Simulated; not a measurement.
# Collinear magnetic orders of CuCO3, part 2 of 2

A self-consistent run ends on one state, which hangs on the start. Several orders of CuCO3 are therefore started and their energies compared.

Plane-wave spin-polarised DFT; first run at PBEsol; each input names its own settings.

So far, largest site moment (μB): step 2 (run 1 (ferro +)) 0.471; step 3 (order 2, typed as antiferro q=(0,0,1/2) +−) 0.451.

In doubt: couplings from runs with rigid moments are approximate, which bears on exchange couplings and what follows from them.

## 4. Start 3: antiferro q=(0,1/2,0) +−

Level of this step: PBEsol; plane-wave spin-polarised DFT, collinear, default PAW files, self-consistent single point.

The density is converged from the given moments; the state reached depends on that start.

This order needs a doubled cell of 10 atoms.

This run holds the same structure in another cell (b 4.641 → 9.283 Å, c 6.183 → 3.092 Å).

Contents of input.yaml:

```yaml
crystal:
  lattice:
    - [3.966388, -2.410504, 0.0]
    - [7.932776, 4.821008, 0.0]
    - [-0.483072, 0.0, 3.053562]
  atoms:
    - { symbol: Cu, position: [0.436546, 0.218273, 0.462106], spin: 1.0 }
    - { symbol: Cu, position: [0.436546, 0.718273, 0.462106], spin: -1.0 }
    - { symbol: C, position: [0.021464, 0.010732, 0.110588] }
    - { symbol: C, position: [0.021464, 0.510732, 0.110588] }
    - { symbol: O, position: [0.70691, 0.0858235, 0.977615] }
    - { symbol: O, position: [0.70691, 0.5858235, 0.977615] }
    - { symbol: O, position: [0.171647, 0.353455, 0.977615] }
    - { symbol: O, position: [0.171647, 0.853455, 0.977615] }
    - { symbol: O, position: [0.153434, 0.076717, 0.387078] }
    - { symbol: O, position: [0.153434, 0.576717, 0.387078] }
magnetization:
  spin_polarized: true
kpoints:
  mp_grid: { grid: [8, 4, 10] }
hamiltonian:
  xc: pbesol
scf:
  occupations: { method: fermi_dirac, width: 0.1 }
  lower_state_search: "off"
checkpoint:
  write: ground.run
  compress: false
  write_wavefunctions: false
  write_every: 100000
```

Launch:

```
dft run input.yaml --threads 4 --pin off --max-ram 8192MiB --backend cpu --events-out ev --progress --plain --runs-dir out
```

Numbers of over 12 decimals in the logs are rounded to 6 here.

The program printed:

```text
[...]
Crystal: 10 atoms, lattice volume = 116.780 Å³
Basis set: ecut = 420 eV, 2277 PW (Γ)
Bands: 52, of which v1, the nominal top of the filled ones, is band 41 counted from 1 (40 counted from 0)
Symmetry: 1 space group operations
[...]
k-points: 164 of 320 (time reversal used)
[...]
Starting moments: Σ|m| = 2 μB on 2 of 10 sites
[...]
Per-site moments (μB) at R_I (Å): [(0.505596, 0.816588), (-0.505596, 0.816588), (-0.000465111, 0.513056), (0.000465111, 0.513056), (0.069672, 0.548059), (-0.069672, 0.548059), (0.068016, 0.548059), (-0.068016, 0.548059), (0.00234554, 0.513056), (-0.00234554, 0.513056)]
Free energy (F): -17029.918759 eV
[...]
Internal energy: -17029.839790 eV  (E = F + TS)
E sigma→0 (E₀):  -17029.879275 eV
Entropy (-TS):   -0.078969 eV (-7.897 meV/atom)
Fermi energy:    4.712428 eV
[...]
[key lines of the parts left out:]
SCF converged after 18 iterations
Magnetization: 0.0000 μB (41.0000 up, 41.0000 down)
```

The job ended after 27 s (4 threads of Intel Xeon 6975P-C (Granite Rapids), shared host; peak memory 1.3 GiB; 1.8 min of CPU time).

Site moment by atom:

```csv
atom,site moment (μB)
Cu1,0.506
Cu2,-0.506
C3,0.000
C4,0.000
O5,0.070
O6,-0.070
O7,0.068
O8,-0.068
O9,0.002
O10,-0.002
```

The run ends antiferromagnetic, with moments up to 0.506 μB, 4.86 meV an atom below the first run in free energy.

## 5. Run 4 (antiferro q=(1/2,1/2,0) +−)

This order needs a doubled cell of 10 atoms.

This run holds the same structure in another cell (a 4.641 → 9.283 Å, b 9.283 → 7.933 Å, α 97.7 → 99.0°, γ 62.6 → 31.3°).

input.yaml, the sections that differ from step 4:

```yaml
crystal:
  lattice:
    - [7.932776, -4.821008, 0.0]
    - [7.932776, 0.0, 0.0]
    - [-0.483072, 0.0, 3.053562]
  atoms:
    - { symbol: Cu, position: [0.0, 0.436546, 0.462106], spin: 1.0 }
    - { symbol: Cu, position: [0.5, 0.436546, 0.462106], spin: -1.0 }
    - { symbol: C, position: [0.0, 0.021464, 0.110588] }
    - { symbol: C, position: [0.5, 0.021464, 0.110588] }
    - { symbol: O, position: [0.2676315, 0.171647, 0.977615] }
    - { symbol: O, position: [0.7676315, 0.171647, 0.977615] }
    - { symbol: O, position: [0.7323685, 0.70691, 0.977615] }
    - { symbol: O, position: [0.2323685, 0.70691, 0.977615] }
    - { symbol: O, position: [0.0, 0.153434, 0.387078] }
    - { symbol: O, position: [0.5, 0.153434, 0.387078] }
kpoints:
  mp_grid: { grid: [4, 8, 10] }
# magnetization, hamiltonian, scf, checkpoint: as in step 4
```

The program printed:

```text
[...]
Crystal: 10 atoms, lattice volume = 116.780 Å³
Basis set: ecut = 420 eV, 2279 PW (Γ)
Bands: 52, of which v1, the nominal top of the filled ones, is band 41 counted from 1 (40 counted from 0)
Symmetry: 2 space group operations
[...]
k-points: 106 of 320 (time reversal used)
[...]
Starting moments: Σ|m| = 2 μB on 2 of 10 sites
[...]
Per-site moments (μB) at R_I (Å): [(0.412130, 0.816588), (-0.412130, 0.816588), (-0.000892499, 0.513056), (0.000892499, 0.513056), (0.068716, 0.548059), (-0.068716, 0.548059), (0.068716, 0.548059), (-0.068716, 0.548059), (-0.018226, 0.513056), (0.018226, 0.513056)]
Free energy (F): -17029.857898 eV
[...]
Internal energy: -17029.722236 eV  (E = F + TS)
E sigma→0 (E₀):  -17029.790067 eV
Entropy (-TS):   -0.135663 eV (-13.566 meV/atom)
Fermi energy:    4.692520 eV
[...]
[key lines of the parts left out:]
SCF converged after 28 iterations
Magnetization: 0.0000 μB (41.0000 up, 41.0000 down)
```

Elapsed: 20 s, on 4 threads; peak memory 1.1 GiB; 79 s of CPU time.

The run ends antiferromagnetic, with moments up to 0.412 μB, 1.23 meV an atom above the first run in free energy.

## 6. Energies of the orders

Lowest of the starts tried; no proof of the ground state. Ranking, by row:

```csv
typed order,final state,order kept,energy over the lowest (meV an atom),energy (meV a magnetic atom),largest moment (μB),net moment (μB a cell),atoms
"antiferro q=(0,1/2,0) +-",antiferromagnetic,yes,0,0,0.506,0,10
ferro +,ferromagnetic,yes,4.856,24.28,0.471,0.74,5
"antiferro q=(0,0,1/2) +-",antiferromagnetic,yes,5.912,29.56,0.451,0,10
"antiferro q=(1/2,1/2,0) +-",antiferromagnetic,yes,6.086,30.43,0.412,0,10
```

## 7. Check by the couplings

Couplings from a run on the lowest state (rigid moments), the nearest shells, then any above a tenth of the largest J:

```csv
pair,distance (Å),mean J (meV),range within the shell (meV)
Cu–Cu,3.09,-2.52,0
Cu–Cu,4.64,0.188,0.011
Cu–Cu,4.82,-6.50,0
Cu–Cu,5.22,0.323,0.0052
Cu–Cu,5.73,0.279,0
Cu–Cu,5.91,0.0322,0
Cu–Cu,6.18,0.0519,0
Cu–Cu,7.22,-0.00487,0
```

With E = −Σ J e·e over ordered pairs, summed pair by pair out to 11.82 Å, the orders cost (meV a magnetic atom):

```csv
typed order,self-consistent,from the couplings
"antiferro q=(0,1/2,0) +-",0.0,0.0
ferro +,24.3,21.9
"antiferro q=(0,0,1/2) +-",29.6,15.7
"antiferro q=(1/2,1/2,0) +-",30.4,25.7
```

## 8. Results

| Item | Value |
| --- | --- |
| lowest state found | antiferromagnetic (typed antiferro q=(0,1/2,0) +−) |
| largest site moment in that state | 0.506 μB |
| net moment a cell in that state | 0 μB |
| next state | ferromagnetic, 24.3 meV a magnetic atom higher |

In words: Of the runs that finished, the antiferromagnetic state from the start «antiferro q=(0,1/2,0) +−» lies lowest, with moments up to 0.506 μB, 24 meV a magnetic atom below the next, a ferromagnetic state. A coupling run on the lowest state with moments reads a negative rotation (-26 meV a cell at q = (0.12, 0.25, -0.50) of its cell, a point of a coarse mesh), so another order, collinear or not, may lie lower; for orders in the ranking the self-consistent energies outweigh this reading. The couplings rank the orders otherwise than the self-consistent runs; why was not tested. These are free energies at a smearing of 0.1 eV; extrapolated to zero width the step to the next state is 35.0 meV a magnetic atom.

Caveats: Only free energies at a smearing of 0.1 eV are compared; with states at the Fermi level the differences shift at zero width. Only 4 distinct end states were reached, which is no proof of the ground state: further patterns and wavevectors are not in the ranking. The cell is a computed entry of a database, at its computed volume; whether it is the phase that this substance takes at low temperature was not checked, so the results belong to this structure alone. The program's own search for lower states was off in the run that this rests on.

[Logs and program files are shortened in this print: banners, set-up blocks, solver, clock and traceback lines can be left out without a mark of their own.]

[Logs are printed without paths, hosts, clocks, repeated set-up lines and the standing remarks that a program may print on its own settings, such as how far it seeks lower states.]

[Hosts, paths, dates, database ids (printed as entryN), source tags and the programs' standing remarks are cut or masked in the printed files.]

[Where a cell is said to come from a database of computed structures, the database is the Materials Project.]
